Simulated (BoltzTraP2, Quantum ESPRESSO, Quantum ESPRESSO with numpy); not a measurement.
# Band extrema and thermoelectric coefficients of HfS2, part 4 of 5

Aim: where do the bands of HfS2 have their extrema, how heavy are electrons and holes, and what Seebeck coefficient follows?

Quantum ESPRESSO 7.5; DFT PBE, scalar-relativistic, plane waves, PseudoDojo norm-conserving pseudopotentials.

So far, gap on the ground-state mesh (eV): step 2 (a first look on a coarse mesh) 1.24; step 3 (ground state) 1.23.

**7. Curvature at the band edges**

Central differences along 13 directions give the curvature at each extremum. Two step lengths are used, which the caption names.

bands.in

```
&CONTROL
  verbosity = 'high'
  calculation = 'bands'
  prefix      = 'x'
  outdir      = './tmp'
  pseudo_dir  = './pseudo'
/
&SYSTEM
  nbnd = 21
  ibrav       = 0
  nat         = 3
  ntyp        = 2
  ecutwfc     = 58.0
  occupations = 'fixed'
/
&ELECTRONS
  diago_full_acc = .true.
  diago_thr_init = 1.0d-9
  conv_thr         = 1.0d-12
  mixing_beta      = 0.7
  electron_maxstep = 100
/
ATOMIC_SPECIES
 Hf    178.4900  Hf.upf
 S      32.0600  S.upf
CELL_PARAMETERS angstrom
     3.639664000    0.000000000    0.000000000
    -1.819832000    3.152042000    0.000000000
     0.000000000    0.000000000    6.055562000
ATOMIC_POSITIONS crystal
 Hf     0.000000000   0.000000000   0.000000000
 S      0.666667000   0.333333000   0.763952000
 S      0.333333000   0.666667000   0.236048000
K_POINTS crystal
 159
   0.000000000 -0.500000000 -0.500000000 1
   0.023170821 -0.511585410 -0.500000000 1
   0.000000000 -0.479933477 -0.500000000 1
   0.000000000 -0.500000000 -0.461449095 1
   0.016384244 -0.494002948 -0.500000000 1
   0.016384244 -0.522381296 -0.500000000 1
   0.016384244 -0.508192122 -0.472740394 1
   0.016384244 -0.508192122 -0.527259606 1
      [... 151 more points cut here ...]
```

Launch:

```
$ OMP_NUM_THREADS=1 mpirun -n 8 pw.x -nk 8 -in bands.in > bands.out
```

The program printed:

```text
[banner, memory and clock lines left out]
Program PWSCF v.7.5

     Atomic positions and unit cell read from directory:
     ./tmp/x.save/

     Message from routine setup:
     using ibrav=0 with symmetry is DISCOURAGED, use correct ibrav instead

     G-vector sticks info

     bravais-lattice index     =            0
     lattice parameter (alat)  =       6.8780  a.u.
     unit-cell volume          =     468.8181 (a.u.)^3
     number of atoms/cell      =            3
     number of atomic types    =            2
     number of electrons       =        24.00
     number of Kohn-Sham states=           21
     kinetic-energy cutoff     =      58.0000  Ry
     charge density cutoff     =     232.0000  Ry
     Exchange-correlation= PBE
                           (   1   4   3   4   0   0   0)

     celldm(1)=   6.877968  celldm(2)=   0.000000  celldm(3)=   0.000000
     celldm(4)=   0.000000  celldm(5)=   0.000000  celldm(6)=   0.000000

     crystal axes: (cart. coord. in units of alat)
               a(1) = (   1.000000   0.000000   0.000000 )
               a(2) = (  -0.500000   0.866026   0.000000 )
               a(3) = (   0.000000   0.000000   1.663770 )

     reciprocal axes: (cart. coord. in units 2 pi/alat)
               b(1) = (  1.000000  0.577350 -0.000000 )
               b(2) = (  0.000000  1.154700  0.000000 )
               b(3) = (  0.000000 -0.000000  0.601045 )

     PseudoPot. # 1 for Hf read from file:
     ./pseudo/Hf.upf
     Pseudo is Norm-conserving + core correction, Zval = 12.0
     Using radial grid of 1656 points,  8 beta functions with:
                l(1) =   0
                l(2) =   0
                l(3) =   1
                l(4) =   1
                l(5) =   2
                l(6) =   2
                l(7) =   3
                l(8) =   3

     PseudoPot. # 2 for S  read from file:
     ./pseudo/S.upf
     Pseudo is Norm-conserving + core correction, Zval =  6.0
     Using radial grid of 1148 points,  6 beta functions with:
                l(1) =   0
                l(2) =   0
                l(3) =   1
                l(4) =   1
                l(5) =   2
                l(6) =   2

     atomic species   valence    mass     pseudopotential
     Hf               12.00   178.49000     Hf( 1.00)
     S                 6.00    32.06000     S ( 1.00)

     12 Sym. Ops., with inversion, found

   Cartesian axes

     site n.     atom                  positions (alat units)
         1        Hf     tau(   1) = (   0.0000000   0.0000000   0.0000000  )
         2        S      tau(   2) = (   0.5000005   0.2886749   1.2710400  )
         3        S      tau(   3) = (  -0.0000005   0.5773507   0.3927295  )

   Crystallographic axes

     site n.     atom                  positions (cryst. coord.)
         1        Hf     tau(   1) = (  0.0000000  0.0000000  0.0000000  )
         2        S      tau(   2) = (  0.6666670  0.3333330  0.7639520  )
         3        S      tau(   3) = (  0.3333330  0.6666670  0.2360480  )

     number of k points=   159
                       cart. coord. in units 2pi/alat
        k(    1) = (   0.0000000  -0.5773502  -0.3005224), wk =   0.0125786
        k(    2) = (   0.0231708  -0.5773502  -0.3005224), wk =   0.0125786
        k(    3) = (   0.0000000  -0.5541794  -0.3005224), wk =   0.0125786
        k(    4) = (   0.0000000  -0.5773502  -0.2773516), wk =   0.0125786
        k(    5) = (   0.0163842  -0.5609659  -0.3005224), wk =   0.0125786
        k(    6) = (   0.0163842  -0.5937344  -0.3005224), wk =   0.0125786
        [...]

                       cryst. coord.
        k(    1) = (   0.0000000  -0.5000000  -0.5000000), wk =   0.0125786
        k(    2) = (   0.0231708  -0.5115854  -0.5000000), wk =   0.0125786
        k(    3) = (   0.0000000  -0.4799335  -0.5000000), wk =   0.0125786
        k(    4) = (   0.0000000  -0.5000000  -0.4614491), wk =   0.0125786
        k(    5) = (   0.0163842  -0.4940029  -0.5000000), wk =   0.0125786
        k(    6) = (   0.0163842  -0.5223813  -0.5000000), wk =   0.0125786
        [...]

     Dense  grid:    27991 G-vectors     FFT dimensions: (  36,  36,  60)

     Dynamical RAM for                 wfc:       1.12 MB

     Dynamical RAM for     wfc (w. buffer):       1.12 MB

     Dynamical RAM for           str. fact:       0.85 MB

     Dynamical RAM for           local pot:       0.00 MB

     Dynamical RAM for          nlocal pot:       3.63 MB

     Dynamical RAM for                qrad:       5.87 MB

     Dynamical RAM for          rho,v,vnew:       3.06 MB

     Dynamical RAM for           G-vectors:       1.82 MB

     Dynamical RAM for          h,s,v(r/c):       0.08 MB

     Dynamical RAM for          <psi|beta>:       0.02 MB

     Dynamical RAM for                 psi:       2.24 MB

     Dynamical RAM for                hpsi:       2.24 MB

     Dynamical RAM for      wfcinit/wfcrot:       2.25 MB

     The potential is recalculated from file :
     ./tmp/x.save/charge-density

     Starting wfcs are   18 randomized atomic wfcs +    3 random wfcs

     Band Structure Calculation
     Davidson diagonalization with overlap

     Computing kpt #:     1  of    20 on this pool

     Computing kpt #:     2  of    20 on this pool

     Computing kpt #:     3  of    20 on this pool

     Computing kpt #:     4  of    20 on this pool

     Computing kpt #:     5  of    20 on this pool

     Computing kpt #:     6  of    20 on this pool

     Computing kpt #:     7  of    20 on this pool

     Computing kpt #:     8  of    20 on this pool

     Computing kpt #:     9  of    20 on this pool

     Computing kpt #:    10  of    20 on this pool

     Computing kpt #:    11  of    20 on this pool

     Computing kpt #:    12  of    20 on this pool

     Computing kpt #:    13  of    20 on this pool

     Computing kpt #:    14  of    20 on this pool

     Computing kpt #:    15  of    20 on this pool

     Computing kpt #:    16  of    20 on this pool

     Computing kpt #:    17  of    20 on this pool

     Computing kpt #:    18  of    20 on this pool

     Computing kpt #:    19  of    20 on this pool

     Computing kpt #:    20  of    20 on this pool

     ethr =  1.00E-09,  avg # of iterations = 46.9

     End of band structure calculation

          k = 0.0000-0.5774-0.3005 (  3500 PWs)   bands (ev):

   -55.2700 -24.0023 -23.8840 -23.8558  -5.0956  -4.5312   1.8535   3.4194
     4.1761   4.4522   5.6570   5.8146   7.9224  10.7955  10.8516  12.5821
    12.7694  13.1981  14.3475  14.8877  17.3317

          k = 0.0232-0.5774-0.3005 (  3502 PWs)   bands (ev):

   -55.2700 -24.0020 -23.8840 -23.8565  -5.0928  -4.5325   1.8604   3.4153
     4.1800   4.4524   5.6294   5.8096   7.9457  10.7895  10.8466  12.5914
    12.7668  13.2123  14.3416  14.9210  17.3212

          k = 0.0000-0.5542-0.3005 (  3496 PWs)   bands (ev):

   -55.2700 -24.0016 -23.8842 -23.8556  -5.0963  -4.5375   1.8657   3.4114
     4.1777   4.4618   5.6558   5.8104   7.9257  10.7901  10.8478  12.5945
    12.7649  13.2114  14.2532  14.9769  17.3483

          k = 0.0000-0.5774-0.2774 (  3498 PWs)   bands (ev):

   -55.2700 -24.0023 -23.8840 -23.8558  -5.0949  -4.5322   1.8549   3.4236
     4.1775   4.4512   5.6546   5.8032   7.9257  10.7957  10.8508  12.5791
    12.7748  13.2206  14.3235  14.9252  17.3125

     [... levels at further points cut ...]
          k = 0.0268 0.1096-0.0217 (  3498 PWs)   bands (ev):

   -55.2756 -23.9182 -23.8304 -23.8168  -6.1593  -4.6394   2.3250   3.8298
     4.0308   6.0093   6.3908   6.6942   8.8294   9.0566   9.6280  11.8839
    12.2632  12.7479  13.4679  16.1693  16.6614

     XML data file, pseudopotentials, collected wavefunctions
```

Elapsed: 37 s, on 8 MPI ranks of Arm Neoverse N1, shared host; peak memory 0.08 GiB; 4.9 min of CPU time.

Numbers from this step:

- gap: 1.206 eV
- least direct gap at the extrema: 2.058 eV

Principal masses from central differences at 0.008 and 0.03 1/Å; none where several bands meet, where no mass tensor could be fitted or where the gap at the point is too small for a parabola; 0.04 and 0.08 1/Å away from Γ, where the plane-wave count jumps with k. Band extrema:

```tsv
band	point	k1	k2	k3	valleys in the zone	degeneracy	E - E_VBM (eV)	direct gap there (eV)	m1 (m_e)	m2 (m_e)	m3 (m_e)	DOS mass of one valley (m_e)	conductivity mass (m_e)	non-parabolicity (1/eV)
conduction	L	0	0.5	-0.5	3	1	1.206	2.108	0.261	1.3	3.18	1.03	0.61	-
conduction	A	0	0	-0.5	1	2	2.019	2.146	-	-	-	-	-	-
valence	(0,0.12,0.01)	0	0.1181	0.0084	6	1	0	2.058	-	-	-	-	-	-
```

Cartesian directions of the cell. Directional masses, by row:

```tsv
band	point	branch from the edge	offset from the edge (eV)	m along 100 (m_e)	m along 010 (m_e)	m along 001 (m_e)	m along 110 (m_e)	m along 101 (m_e)	m along 011 (m_e)	m along 111 (m_e)
conduction	L	1	0	0.262	1.86	1.88	0.456	0.456	3.23	0.671
conduction	A	1	0	1	1.07	13.9	1.03	1.89	2.23	1.38
conduction	A	2	0	0.378	0.37	13.9	0.374	0.722	0.682	0.565
valence	(0,0.12,0.01)	1	0	-	1.01	0.396	2.15	0.811	0.732	1.12
```

The refined gap is 1.206 eV, 26 meV under the value on the ground-state mesh, which misses an extremum. Spin–orbit coupling is left out, and with these heavy atoms it can move the edges and change the masses.

**8. Transport from the interpolated bands**

Boltzmann transport with one relaxation time: doping only moves the chemical potential, and τ drops out of the Seebeck and Hall coefficients.

This step: DFT PBE, scalar-relativistic, plane waves, PseudoDojo norm-conserving pseudopotentials (Quantum ESPRESSO with numpy post-processing).

This step gave:

| Property | Result |
| --- | --- |
| hole density-of-states mass at 300 K | 3.87 m_e, all valleys |
| electron density-of-states mass at 300 K | 2.31 m_e, all valleys; rough where light |
| gap used | 1.206 eV |

Rigid bands, constant relaxation time; rows that the mesh does not resolve are left out; y agrees with x. Transport, by row, the first 40 of 48 rows:

```tsv
T (K)	doping (cm^-3, + holes)	mu - E_VBM (eV)	S x (uV/K)	S z (uV/K)	sigma/tau x (1/(Ω m s))	sigma/tau z (1/(Ω m s))	kappa_e/tau x (W/(m K s))	kappa_e/tau z (W/(m K s))	S² sigma/tau x (W/(m K² s))	S² sigma/tau z (W/(m K² s))	R_H, B along z (cm³/C)	Lorenz number (1e-8 V²/K²)	conductivity mass (m_e)	minority/majority carriers	mean S with tau ~ 1/DOS (uV/K)
300	-1.00e21	1.339	-88.4	-36.8	5.79e19	5.37e18	3.82e14	3.09e13	4.53e11	7.29e9	-0.00239	2.19	0.698	6.10e-24	-53.5
300	-3.00e20	1.264	-150.2	-108.5	1.76e19	2.55e18	1.17e14	1.24e13	3.98e11	3.01e10	-0.00818	2.17	0.67	3.80e-22	-93.4
300	-1.00e20	1.219	-225.7	-190	5.94e18	9.85e17	3.79e13	4.43e12	3.03e11	3.56e10	-0.0249	2.08	0.657	6.40e-21	-164.5
300	-3.00e19	1.181	-321.7	-288.3	1.79e18	3.12e17	1.12e13	1.35e12	1.85e11	2.59e10	-0.0834	2.03	0.651	9.10e-20	-258.3
300	-1.00e19	1.151	-414	-381.3	5.98e17	1.06e17	3.70e12	4.53e11	1.02e11	1.53e10	-0.251	2.01	0.65	8.80e-19	-349.8
300	-3.00e18	1.119	-516.9	-484.5	1.79e17	3.18e16	1.11e12	1.36e11	4.79e10	7.47e9	-0.836	2	0.649	1.00e-17	-452.4
300	-1.00e18	1.091	-611.4	-579	5.98e16	1.06e16	3.69e11	4.53e10	2.24e10	3.56e9	-2.51	2	0.649	9.10e-17	-546.8
300	-1.00e17	1.031	-809.7	-777.3	5.98e15	1.06e15	3.69e10	4.53e9	3.92e9	6.43e8	-25.1	2	0.649	9.20e-15	-745
300	1.00e17	0.1953	848.7	811.8	1.76e15	6.31e15	1.19e10	2.55e10	1.27e9	4.16e9	72.8	1.67	0.861	9.20e-15	800.4
300	1.00e18	0.1357	650.3	613.4	1.76e16	6.31e16	1.19e11	2.55e11	7.43e9	2.37e10	7.29	1.67	0.861	9.20e-17	602
300	3.00e18	0.1072	555.8	518.8	5.27e16	1.89e17	3.58e11	7.65e11	1.63e10	5.09e10	2.44	1.68	0.861	1.00e-17	507.4
300	1.00e19	0.0756	452.6	415	1.76e17	6.30e17	1.20e12	2.56e12	3.60e10	1.08e11	0.74	1.68	0.861	8.90e-19	403.9
300	3.00e19	0.0458	359.4	320.5	5.30e17	1.88e18	3.63e12	7.74e12	6.84e10	1.93e11	0.255	1.7	0.862	9.40e-20	309.9
300	1.00e20	0.0096	261	217.3	1.79e18	6.18e18	1.25e13	2.65e13	1.22e11	2.92e11	0.0852	1.76	0.866	7.00e-21	209
300	3.00e20	-0.0337	180.4	125.9	5.78e18	1.75e19	4.07e13	8.40e13	1.88e11	2.77e11	0.0356	1.9	0.872	4.30e-22	123.6
300	1.00e21	-0.1169	98.6	46.6	2.64e19	4.44e19	1.71e14	2.76e14	2.56e11	9.67e10	0.0124	2.12	0.87	5.20e-24	55
600	-1.00e21	1.321	-144	-79.7	5.69e19	4.37e18	6.40e14	3.87e13	1.18e12	2.78e10	-0.00241	1.86	0.716	3.40e-12	-108.5
600	-3.00e20	1.225	-233.2	-169.8	1.73e19	1.82e18	1.95e14	1.32e13	9.42e11	5.23e10	-0.0081	1.84	0.696	7.10e-11	-177.5
600	-1.00e20	1.158	-321.9	-260.2	5.80e18	6.71e17	6.53e13	4.58e12	6.01e11	4.55e10	-0.0244	1.84	0.689	7.80e-10	-260.1
600	-3.00e19	1.092	-423.3	-362.4	1.74e18	2.09e17	1.96e13	1.39e12	3.12e11	2.75e10	-0.0815	1.83	0.686	9.40e-9	-359.4
600	-1.00e19	1.034	-517.2	-456.6	5.82e17	7.05e16	6.55e12	4.66e11	1.56e11	1.47e10	-0.245	1.83	0.685	8.60e-8	-452.7
600	-3.00e18	0.9711	-620.7	-560.2	1.75e17	2.12e16	1.96e12	1.41e11	6.73e10	6.66e9	-0.815	1.83	0.685	9.70e-7	-556
600	-1.00e18	0.9142	-715.3	-654.7	5.82e16	7.08e15	6.55e11	4.82e10	2.98e10	3.04e9	-2.45	1.83	0.685	8.70e-6	-650.5
600	-1.00e17	0.7951	-912.8	-838.4	5.83e15	7.14e14	7.27e10	1.93e10	4.85e9	5.02e8	-24.4	2.22	0.684	8.70e-4	-847.3
600	1.00e17	0.4308	935.7	872.5	2.26e15	5.17e15	4.51e10	4.06e10	1.98e9	3.94e9	116	2.25	0.872	8.70e-4	871.6
600	1.00e18	0.3117	742.8	674.4	2.26e16	5.17e16	2.68e11	3.86e11	1.25e10	2.35e10	11.7	1.59	0.873	8.70e-6	676
600	3.00e18	0.2548	648.3	579.7	6.78e16	1.55e17	8.00e11	1.16e12	2.85e10	5.21e10	3.89	1.58	0.873	9.70e-7	581.4
600	1.00e19	0.1922	544.6	476	2.26e17	5.16e17	2.67e12	3.86e12	6.71e10	1.17e11	1.17	1.58	0.873	8.60e-8	477.7
600	3.00e19	0.1342	450.1	381.5	6.82e17	1.54e18	8.04e12	1.16e13	1.38e11	2.24e11	0.391	1.59	0.873	9.40e-9	383.5
600	1.00e20	0.0679	347.1	278.2	2.31e18	5.04e18	2.71e13	3.91e13	2.79e11	3.90e11	0.119	1.61	0.874	7.80e-10	281.1
600	3.00e20	-4.00e-4	254	185.3	7.30e18	1.43e19	8.45e13	1.20e14	4.71e11	4.93e11	0.0403	1.66	0.876	6.90e-11	190.7
600	1.00e21	-0.1033	152.3	92.6	2.82e19	3.94e19	3.22e14	4.03e14	6.54e11	3.38e11	0.0121	1.82	0.882	2.80e-12	102.6
900	-1.00e21	1.292	-179.9	-113	5.54e19	3.58e18	8.41e14	4.11e13	1.79e12	4.57e10	-0.00244	1.67	0.739	4.00e-8	-148
900	-3.00e20	1.17	-277.6	-209.2	1.69e19	1.36e18	2.52e14	1.32e13	1.30e12	5.96e10	-0.00813	1.63	0.722	6.40e-7	-232.9
900	-1.00e20	1.077	-369.9	-301.6	5.65e18	4.89e17	8.40e13	4.54e12	7.73e11	4.45e10	-0.0244	1.63	0.717	6.40e-6	-321
900	-3.00e19	0.9804	-472.8	-403.7	1.70e18	1.51e17	2.54e13	1.59e12	3.79e11	2.45e10	-0.0814	1.64	0.715	7.40e-5	-422.1
900	-1.00e19	0.8944	-566.6	-489.8	5.67e17	5.09e16	8.91e12	1.15e12	1.82e11	1.22e10	-0.244	1.78	0.714	6.70e-4	-515.2
900	-3.00e18	0.8012	-664.2	-505.5	1.72e17	1.63e16	4.20e12	2.34e12	7.57e10	4.16e9	-0.797	3.32	0.71	0.0074	-608.5
900	-1.00e18	0.7201	-712.7	-140.8	6.19e16	8.12e15	5.51e12	4.48e12	3.14e10	1.61e8	-2.04	13.1	-	0.06	-627.1
900	-1.00e17	0.6257	-440.2	603.1	2.34e16	1.08e16	1.25e13	3.42e12	4.53e9	3.93e9	-1.33	54.7	-	0.68	-195.5
```

Mean of the diagonal. Seebeck coefficient against p-type doping:

```tsv
p-type doping (cm^-3)	300 K (μV/K)	600 K (μV/K)	900 K (μV/K)
1.0e17	836	915	109
1.0e18	638	720	614
3.0e18	543	625	645
1.0e19	440	522	559
3.0e19	346	427	466
1.0e20	246	324	362
3.0e20	162	231	268
1.0e21	81.3	132	167
```

The density of states has structure finer than the step of the table below, so its rows give means over 0.1 eV, whole bins alone (the curve runs from -1.5 to 2.7 eV). Peaks (eV: height): -1.16: 3.68, -0.70: 2.43, 2.10: 2.59, 2.64: 2.11.

Table of density of states by energy, zero at the valence-band maximum; means over each step:

energy (eV), density of states (states/eV/cell) and a bar:
```
     -1.4       2.84 ########################
     -1.3       3.19 ###########################
     -1.2       3.59 ##############################
     -1.1       3.24 ###########################
     -1.0       2.49 #####################
     -0.9       2.37 ####################
     -0.8       2.07 #################
     -0.7       2.30 ###################
     -0.6       1.72 ##############
     -0.5       1.36 ###########
     -0.4       1.19 ##########
     -0.3       1.04 #########
     -0.2       0.88 #######
     -0.1       0.68 ######
      0.0       0.25 ##
      0.1       0.00 
      0.2       0.00 
      0.3       0.00 
      0.4       0.00 
      0.5       0.00 
      0.6       0.00 
      0.7       0.00 
      0.8       0.00 
      0.9       0.00 
      1.0       0.00 
      1.1       0.00 
      1.2       0.10 #
      1.3       0.64 #####
      1.4       1.12 #########
      1.5       1.19 ##########
      1.6       1.23 ##########
      1.7       1.33 ###########
      1.8       1.45 ############
      1.9       1.50 #############
      2.0       1.86 ################
      2.1       2.44 ####################
      2.2       2.07 #################
      2.3       1.94 ################
      2.4       1.72 ##############
      2.5       1.61 #############
      2.6       1.80 ###############
```

The hot, lightly doped rows show conduction by both carriers. Its onset is set by the gap, which a semilocal level does not get right.

Settings: bands on 18×18×10 points, 1870 star functions (5 a point), sums on 99×99×50; no shift of the gap.

The thermal density-of-states mass of electrons, 2.3 mₑ, agrees with 2.1 mₑ from the curvature and the valley count.

[end of part 4 of 5]

[Launcher and loader lines and one remark on files are left out of these logs.]

[Logs are printed without paths, hosts, clocks, repeated set-up lines and the standing remarks that a program may print on its own settings, such as how far it seeks lower states.]

[Hosts, paths, dates, database ids (printed as entryN), source tags and the programs' standing remarks are cut or masked in the printed files.]
